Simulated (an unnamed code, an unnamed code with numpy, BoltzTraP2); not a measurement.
# CdTe: hole mobility, acoustic against temperature, fitted and tested on a withheld row

The database entry behind the starting cell differs from later determinations by our own check (an axis about 1.1 % short against later determinations), so it need not match the best structure at ambient conditions.

System: CdTe, 1 Cd and 1 Te in the cell, space group F-43m. Cell as run: a = 4.533, b = 4.533, c = 4.533 Å, angles 60.0, 60.0, 60.0°, 2 atoms. From the study “What limits the mobility in CdTe”.

Method: DFT LDA, scalar-relativistic, plane waves, PAW (unnamed code). Settings shared by all rows: cutoff 420 eV. The relaxation-time mobilities include in-scattering, computed again from the inputs after a first pass without it. The continuum model cannot tell whether a carrier traps itself on a few atoms, as holes do in many halides and oxides. Two models stand side by side: the polaron model dresses the carrier and counts polar modes alone, while the relaxation-time model keeps the bare mass and adds acoustic and impurity scattering, so their mobilities need not agree. Hellwarth's formula also reads low where kT is well under the phonon energy, by about 3kT/2ħω. These are closed-form models on parabolic, isotropic bands, good for trends.

Models at n = N_ionised = 1e16 cm^-3; no intervalley or optical deformation scattering.

The table, with one value held back:

```
temperature (K)  hole mobility, acoustic (cm²/Vs)
            100                              2100
            150                              1150
            200                               744
            300                                 ?
            400                               263
            500                               188
            700                               114
```

Q: Choose a law, fit it, and give the withheld hole mobility, acoustic (temperature = 300 K).

**Law.** Phonon-limited mobilities often follow a power of the temperature over a limited range, a straight line of ln μ against ln T. Only rows from 200 K up are used. In symbols, ln μ = c0 + c1 ln T, with hole mobility, acoustic in cm²/Vs.

**Fit.** Least squares on 4 rows: the means are 6.01388 for ln T and 5.5392 for ln μ; the sums about the means are Sxx = 0.841449 and Sxy = -1.26058. So c1 = Sxy/Sxx = -1.4981 and c0 = 5.5392 − c1 × 6.01388 = 14.549.

```csv
temperature (K),ln T,ln μ,computed,fit,computed − fit
200,5.2983,6.6120,744,743.7,0.3
400,5.9915,5.5722,263,263.3,-0.3
500,6.2146,5.2364,188,188.5,-0.5
700,6.5511,4.7362,114,113.8,0.2
```

The exponent is c1 = -1.5, so μ goes as T^-1.5 over this range. This recovers the T^(−3/2) law that the deformation-potential formula has built in.

**Prediction.** At temperature = 300 K, ln T = 5.7038, the fit gives ln μ = 6.0041, so the law predicts 405.1 cm²/Vs. The computed value is 405 cm²/Vs, within one unit of its last digit of the prediction. The row lies between fitted rows, so this is an interpolation.

Measured cost of this study's runs, whether or not they are used above (LDA, CdTe, 2 atoms), all on 4 threads of Intel Xeon Platinum 8488C (Sapphire Rapids), shared host:

| program | run | k-mesh | cutoff | dense mesh | runs | wall time |
| --- | --- | --- | --- | --- | --- | --- |
| unnamed code | SCF | 6×6×6 | 420 eV | – | 2 | 0.54 to 1.4 s each |
| unnamed code | SCF | 8×8×8 | 420 eV | – | 1 | 0.98 s |
| unnamed code | SCF, dense-mesh levels and bands, from a saved state | 8×8×8 | 420 eV | 18×18×18 | 1 | 4.4 s |
| unnamed code | SCF and states at listed k-points, from a saved state | 8×8×8 | 420 eV | – | 1 | 2.5 s |
| BoltzTraP2 | BoltzTraP2 interpolation and integration | – | – | 18×18×18 | 1 | 4.7 s |
| unnamed code | SCF and states at listed k-points | 6×6×6 | 420 eV | – | 4 | 0.8 to 1.2 s each |
| unnamed code | relaxation of atoms and states at listed k-points | 6×6×6 | 420 eV | – | 2 | 3.4 s each |
| unnamed code | DFPT phonons | 8×8×8 | 420 eV | – | 1 | 20 s |

[Launcher and loader lines and one remark on files are left out of these logs.]

[Logs are printed without paths, hosts, clocks, repeated set-up lines and the standing remarks that a program may print on its own settings, such as how far it seeks lower states.]

[Hosts, paths, dates, database ids (printed as entryN), source tags and the programs' standing remarks are cut or masked in the printed files.]
